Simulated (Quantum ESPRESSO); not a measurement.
# CaF2 (Fluorite): what a setting does to the phonons

Wanted: convergence of the phonon frequencies of CaF2 (Fluorite).

Main program and level: Quantum ESPRESSO 7.5; DFT LDA, scalar-relativistic, plane waves, PseudoDojo norm-conserving pseudopotentials.

Experimental background.

“Microwave characterisation of CaF2 at cryogenic temperatures using a dielectric resonator technique” (2012, arxiv:1209.0110) reports for CaF2, fluorite, by TE011 dielectric resonator (Bridgman-grown crystal machined into a cylinder, 81 K): static dielectric constant (real relative permittivity at 29.25 GHz, 81 K) 6.505 ± 0.026 [Microwave value at 29.25 GHz; uncertainty dominated by sample dimensions].

**1. Starting point**

Symmetry: Fm-3m, No. 225, cubic system. The conventional cell has a = 5.462 Å, b = 5.462 Å, c = 5.462 Å, α = 90.00°, β = 90.00°, γ = 90.00°. Nearest to Ca lie 8 F at 2.37 Å. Nearest to F lie 4 Ca at 2.37 Å. Farther neighbours and most contacts between anions are not listed.

**2. A probe with smearing**

A cheap run with smearing and empty bands tells whether the crystal has a gap, which decides between fixed occupations and smearing later on.

Input file probe.in:

```
 &control
    calculation='scf',
    prefix='x',
    outdir='./tmp',
    pseudo_dir='./pseudo',
    tprnfor=.true.,
    tstress=.true.,
    verbosity='high',
 /
 &system
    ibrav=2,
    celldm(1)=10.32168409,
    nat=3,
    ntyp=2,
    ecutwfc=92.0,
    occupations='smearing',
    smearing='gaussian',
    degauss=0.01,
 /
 &electrons
    conv_thr=1.0d-07,
    mixing_beta=0.7,
    electron_maxstep=100,
 /
ATOMIC_SPECIES
 Ca     40.0780  Ca.upf
 F      18.9984  F.upf
ATOMIC_POSITIONS crystal
 Ca     0.000000000   0.000000000   0.000000000
 F      0.750000000   0.750000000   0.750000000
 F      0.250000000   0.250000000   0.250000000
K_POINTS automatic
 6 6 6 0 0 0
```

Launch:

```console
$ OMP_NUM_THREADS=1 mpirun -n 4 pw.x -nk 4 -in probe.in > probe.out
```

The program printed:

```text
[banners, grids, parts of the stress and lines that vanish by symmetry left out]
Program PWSCF v.7.5
     bravais-lattice index     =            2
     lattice parameter (alat)  =      10.3217  a.u.
[...]
kinetic-energy cutoff     =      92.0000  Ry
     charge density cutoff     =     368.0000  Ry
     scf convergence threshold =      1.0E-07
[...]
Exchange-correlation= SLA  PW   NOGX NOGC
                           (   1   4   0   0   0   0   0)
[...]
48 Sym. Ops., with inversion, found
[...]
(     0          1          0      )
                  (     0          0          1      )
[...]
(  0.0000000  1.0000000  0.0000000 )
                  (  0.0000000  0.0000000  1.0000000 )
[...]
(     1          0         -1      )
                  (     0          0         -1      )
[...]
(     0          1         -1      )
                  (     0          1          0      )
[...]
( -1.0000000  0.0000000  0.0000000 )
                  (  0.0000000  1.0000000  0.0000000 )
[...]
number of k points=    16  Gaussian smearing, width (Ry)=  0.0100
[...]
End of self-consistent calculation
[...]
the Fermi energy is     9.3546 ev
!    total energy              =    -176.20079355 Ry
[...]
convergence has been achieved in   8 iterations
[...]
atom    1 type  1   force =     0.00000000    0.00000000    0.00000000
     atom    2 type  2   force =    -0.00000000   -0.00000000    0.00000000
     atom    3 type  2   force =     0.00000000    0.00000000    0.00000000
[...]
Total force =     0.000000     Total SCF correction =     0.000000
[...]
total   stress  (Ry/bohr**3)                   (kbar)     P=      -67.44
[...]
XML data file, charge density, pseudopotentials, collected wavefunctions

   JOB DONE.
```

The job ended after 5.7 s (4 MPI ranks of Arm Neoverse V1, shared host; 22 s of CPU time).

Numbers from this step:

```yaml
volume_per_atom: 13.58 Å³
pressure: -6.744 GPa
gap_on_the_k_mesh: 6.947 eV
```

A gap of 6.9 eV opens on this mesh, so the crystal is taken as an insulator; the start stands at -6.7 GPa.

**3. Relaxing the cell and atoms**

The relaxation runs at a cutoff a fifth above that of the response, since stress converges more slowly with the basis than frequencies do. Forces and stress are brought to rest with tight thresholds.

Input file relax.in:

```
 &control
    calculation='vc-relax',
    prefix='x',
    outdir='./tmp',
    pseudo_dir='./pseudo',
    tprnfor=.true.,
    tstress=.true.,
    forc_conv_thr=2.0d-05,
    etot_conv_thr=1.0d-07,
    nstep=40,
 /
 &system
    ibrav=2,
    celldm(1)=10.32168409,
    nat=3,
    ntyp=2,
    ecutwfc=110,
    occupations='fixed',
    nbnd=14,
 /
 &electrons
    conv_thr=1.0d-11,
    mixing_beta=0.7,
    electron_maxstep=100,
 /
 &ions
 /
 &cell
    press_conv_thr=0.2,
 /
ATOMIC_SPECIES
 Ca     40.0780  Ca.upf
 F      18.9984  F.upf
ATOMIC_POSITIONS crystal
 Ca     0.000000000   0.000000000   0.000000000
 F      0.750000000   0.750000000   0.750000000
 F      0.250000000   0.250000000   0.250000000
K_POINTS automatic
 8 8 8 0 0 0
```

Launch:

```console
$ OMP_NUM_THREADS=1 mpirun -n 4 pw.x -nk 4 -in relax.in > relax.out
```

The program printed:

```text
[banners, grids, parts of the stress and lines that vanish by symmetry left out]
[banner, memory and clock lines left out]
Program PWSCF v.7.5

[...]
kinetic-energy cutoff     =     110.0000  Ry
     charge density cutoff     =     440.0000  Ry
     scf convergence threshold =      1.0E-11
[...]
energy convergence thresh.=      1.0E-07
     force convergence thresh. =      2.0E-05
     press convergence thresh. =      2.0E-01
     Exchange-correlation= SLA  PW   NOGX NOGC
                           (   1   4   0   0   0   0   0)
[...]
48 Sym. Ops., with inversion, found
[...]
number of k points=    29
[...]
End of self-consistent calculation
[...]
highest occupied, lowest unoccupied level (ev):     2.9672    9.9147
!    total energy              =    -176.20083701 Ry
[...]
convergence has been achieved in  11 iterations
[...]
atom    1 type  1   force =     0.00000000    0.00000000    0.00000000
     atom    2 type  2   force =     0.00000000    0.00000000    0.00000000
     atom    3 type  2   force =     0.00000000    0.00000000    0.00000000
     Total force =     0.000000     Total SCF correction =     0.000000
[...]
total   stress  (Ry/bohr**3)                   (kbar)     P=      -66.96
[...]
number of bfgs steps    =   0
[...]
CELL_PARAMETERS (alat= 10.32168409)
[...]
ATOMIC_POSITIONS (crystal)
Ca              -0.0000000000        0.0000000000       -0.0000000000
F                0.7500000000        0.7500000000        0.7500000000
F                0.2500000000        0.2500000000        0.2500000000
[...]
New effective cutoffs (rho, wfc):  450.04  112.53
[...]
End of self-consistent calculation
[...]
highest occupied, lowest unoccupied level (ev):     3.3072   10.4599
!    total energy              =    -176.20426459 Ry
[...]
convergence has been achieved in   7 iterations
[...]
atom    1 type  1   force =    -0.00000000    0.00000000   -0.00000000
     atom    2 type  2   force =    -0.00000000   -0.00000000    0.00000000
     atom    3 type  2   force =     0.00000000    0.00000000    0.00000000
     Total force =     0.000000     Total SCF correction =     0.000000
[...]
total   stress  (Ry/bohr**3)                   (kbar)     P=      -40.85
[...]
number of bfgs steps    =   1
[...]
CELL_PARAMETERS (alat= 10.32168409)
[...]
ATOMIC_POSITIONS (crystal)
Ca              -0.0000000000        0.0000000000        0.0000000000
[...]
New effective cutoffs (rho, wfc):  465.74  116.46
[...]
End of self-consistent calculation
[...]
highest occupied, lowest unoccupied level (ev):     3.8426   11.3135
!    total energy              =    -176.20589227 Ry
[...]
convergence has been achieved in   9 iterations
[...]
atom    1 type  1   force =    -0.00000000    0.00000000   -0.00000000
     atom    2 type  2   force =     0.00000000    0.00000000   -0.00000000
     atom    3 type  2   force =    -0.00000000   -0.00000000    0.00000000
     Total force =     0.000000     Total SCF correction =     0.000000
[...]
total   stress  (Ry/bohr**3)                   (kbar)     P=        7.21
[...]
number of bfgs steps    =   2
[...]
CELL_PARAMETERS (alat= 10.32168409)
[...]
ATOMIC_POSITIONS (crystal)
[...]
New effective cutoffs (rho, wfc):  463.40  115.87
[...]
End of self-consistent calculation
[...]
highest occupied, lowest unoccupied level (ev):     3.7620   11.1853
!    total energy              =    -176.20593506 Ry
[...]
convergence has been achieved in   8 iterations
[...]
atom    1 type  1   force =     0.00000000    0.00000000   -0.00000000
     atom    2 type  2   force =    -0.00000000   -0.00000000    0.00000000
     atom    3 type  2   force =     0.00000000    0.00000000   -0.00000000
     Total force =     0.000000     Total SCF correction =     0.000000
[...]
total   stress  (Ry/bohr**3)                   (kbar)     P=       -0.58
[...]
number of bfgs steps    =   3
[...]
CELL_PARAMETERS (alat= 10.32168409)
[...]
ATOMIC_POSITIONS (crystal)
[...]
New effective cutoffs (rho, wfc):  463.57  115.92
[...]
End of self-consistent calculation
[...]
highest occupied, lowest unoccupied level (ev):     3.7680   11.1949
!    total energy              =    -176.20593534 Ry
[...]
convergence has been achieved in   5 iterations
[...]
atom    1 type  1   force =     0.00000000    0.00000000    0.00000000
     atom    2 type  2   force =     0.00000000    0.00000000   -0.00000000
     atom    3 type  2   force =    -0.00000000   -0.00000000    0.00000000
     Total force =     0.000000     Total SCF correction =     0.000000
[...]
total   stress  (Ry/bohr**3)                   (kbar)     P=       -0.01
[...]
number of bfgs steps    =   4
[...]
small trust_radius: resetting bfgs history
[...]
CELL_PARAMETERS (alat= 10.32168409)
[...]
ATOMIC_POSITIONS (crystal)
[...]
New effective cutoffs (rho, wfc):  463.57  115.92
[...]
End of self-consistent calculation
[...]
highest occupied, lowest unoccupied level (ev):     3.7680   11.1949
!    total energy              =    -176.20593534 Ry
[...]
convergence has been achieved in   2 iterations
[...]
atom    1 type  1   force =     0.00000000    0.00000000   -0.00000000
     atom    2 type  2   force =     0.00000000   -0.00000000    0.00000000
     atom    3 type  2   force =     0.00000000    0.00000000   -0.00000000
     Total force =     0.000000     Total SCF correction =     0.000000
[...]
total   stress  (Ry/bohr**3)                   (kbar)     P=       -0.00
[...]
bfgs converged in   6 scf cycles and   5 bfgs steps
[...]
End of BFGS Geometry Optimization
     Final enthalpy           =    -176.2059353419 Ry
     File ./tmp/x.bfgs deleted, as requested
[...]
CELL_PARAMETERS (alat= 10.32168409)
[...]
ATOMIC_POSITIONS (crystal)
[...]
F                0.7500000000        0.7500000000        0.7500000000
F                0.2500000000        0.2500000000        0.2500000000
[...]
Final scf calculation at the relaxed structure.
[...]
kinetic-energy cutoff     =     110.0000  Ry
     charge density cutoff     =     440.0000  Ry
     scf convergence threshold =      1.0E-13
[...]
press convergence thresh. =      2.0E-01
     Exchange-correlation= SLA  PW   NOGX NOGC
                           (   1   4   0   0   0   0   0)
[...]
48 Sym. Ops., with inversion, found
[...]
number of k points=    29
[...]
c_bands:  1 eigenvalues not converged
     c_bands:  1 eigenvalues not converged
     c_bands:  1 eigenvalues not converged
     c_bands:  1 eigenvalues not converged
     c_bands:  1 eigenvalues not converged
     c_bands:  2 eigenvalues not converged
[...]
End of self-consistent calculation
[...]
highest occupied, lowest unoccupied level (ev):     3.7680   11.1949
!    total energy              =    -176.20593333 Ry
[...]
convergence has been achieved in  14 iterations
[...]
atom    1 type  1   force =     0.00000000    0.00000000    0.00000000
     atom    2 type  2   force =     0.00000000   -0.00000000    0.00000000
     atom    3 type  2   force =    -0.00000000    0.00000000   -0.00000000
     Total force =     0.000000     Total SCF correction =     0.000000
[...]
total   stress  (Ry/bohr**3)                   (kbar)     P=        0.02
[...]
XML data file, charge density, pseudopotentials, collected wavefunctions
```

Wall time 84 s (4 MPI ranks).

The steps of the relaxation:

| step | energy less that of the first step (eV) | largest force (eV/Å) | pressure (GPa) | volume (Å³) |
| --- | --- | --- | --- | --- |
| 1 | 0.0000 | 0.0000 | -6.70 | 40.74 |
| 2 | -0.0466 | 0.0000 | -4.08 | 39.36 |
| 3 | -0.0688 | 0.0000 | 0.72 | 37.39 |
| 4 | -0.0694 | 0.0000 | -0.06 | 37.67 |
| 5 | -0.0694 | 0.0000 | 0.00 | 37.65 |
| 6 | -0.0694 | 0.0000 | 0.00 | 37.65 |
| 7 | -0.0693 | 0.0000 | 0.00 | 37.65 |

| conventional cell, symmetrised | before | after | change |
| --- | --- | --- | --- |
| a (Å) | 5.462 | 5.320 | -2.6 % |
| b (Å) | 5.462 | 5.320 | -2.6 % |
| c (Å) | 5.462 | 5.320 | -2.6 % |
| volume (Å³/atom) | 13.58 | 12.55 | -7.6 % |

The relaxed structure:

```cif
data_structure
_symmetry_space_group_name_H-M 'P 1'
_symmetry_Int_Tables_number 1
_cell_length_a 3.7621
_cell_length_b 3.7621
_cell_length_c 3.7621
_cell_angle_alpha 60.000
_cell_angle_beta 60.000
_cell_angle_gamma 60.000
_cell_volume 37.65
loop_
_atom_site_label
_atom_site_type_symbol
_atom_site_fract_x
_atom_site_fract_y
_atom_site_fract_z
_atom_site_occupancy
Ca1 Ca 0.00000 0.00000 0.00000 1
F2 F 0.75000 0.75000 0.75000 1
F3 F 0.25000 0.25000 0.25000 1
```

The last row of the table of steps is pw.x's closing run on a basis chosen anew for the final cell, so its energy can jump.

This step gave:

```
volume per atom   : 12.55 Å³
pressure          : 0.002 GPa
gap on the k-mesh : 7.427 eV
```

The volume changes by -7.6 % from the cell with which this run began.

**4. Self-consistent run for the response**

Perturbation theory inherits every error of the wavefunctions, so the threshold is set near the limit of the arithmetic. With a gap, occupations are fixed, which also allows the response to an electric field.

Input file scf.in:

```
 &control
    calculation='scf',
    prefix='x',
    outdir='./tmp',
    pseudo_dir='./pseudo',
    tprnfor=.true.,
    tstress=.true.,
 /
 &system
    ibrav=2,
    celldm(1)=10.054155,
    nat=3,
    ntyp=2,
    ecutwfc=92.0,
    occupations='fixed',
    nbnd=14,
 /
 &electrons
    conv_thr=1.0d-12,
    mixing_beta=0.7,
    electron_maxstep=100,
 /
ATOMIC_SPECIES
 Ca     40.0780  Ca.upf
 F      18.9984  F.upf
ATOMIC_POSITIONS crystal
 Ca     0.000000000   0.000000000   0.000000000
 F      0.750000000   0.750000000   0.750000000
 F      0.250000000   0.250000000   0.250000000
K_POINTS automatic
 8 8 8 0 0 0
```

Launch:

```console
$ OMP_NUM_THREADS=1 mpirun -n 4 pw.x -nk 4 -in scf.in > scf.out
```

The program printed:

```text
[banners, grids, parts of the stress and lines that vanish by symmetry left out]
[banner, memory and clock lines left out]
Program PWSCF v.7.5

[...]
kinetic-energy cutoff     =      92.0000  Ry
     charge density cutoff     =     368.0000  Ry
     scf convergence threshold =      1.0E-12
[...]
Exchange-correlation= SLA  PW   NOGX NOGC
                           (   1   4   0   0   0   0   0)
[...]
48 Sym. Ops., with inversion, found
[...]
number of k points=    29
[...]
End of self-consistent calculation
[...]
highest occupied, lowest unoccupied level (ev):     3.7680   11.1949
!    total energy              =    -176.20588966 Ry
[...]
convergence has been achieved in  14 iterations
[...]
atom    1 type  1   force =     0.00000000    0.00000000    0.00000000
     atom    2 type  2   force =    -0.00000000   -0.00000000    0.00000000
     atom    3 type  2   force =     0.00000000    0.00000000    0.00000000
     Total force =     0.000000     Total SCF correction =     0.000000
[...]
total   stress  (Ry/bohr**3)                   (kbar)     P=       -0.09
[...]
XML data file, charge density, pseudopotentials, collected wavefunctions
```

It took 14 s on 4 MPI ranks.

Numbers from this step:

- pressure: -0.009 GPa

The cell stands at -0.009 GPa, close enough for phonons.

(Part 1 of 4 ends here.)

[Host names and launcher messages were left out of these logs when they were recorded.]

[Logs are printed without paths, hosts, clocks, repeated set-up lines and the standing remarks that a program may print on its own settings, such as how far it seeks lower states.]

[Hosts, paths, dates, database ids (printed as entryN), source tags and the programs' standing remarks are cut or masked in the printed files.]
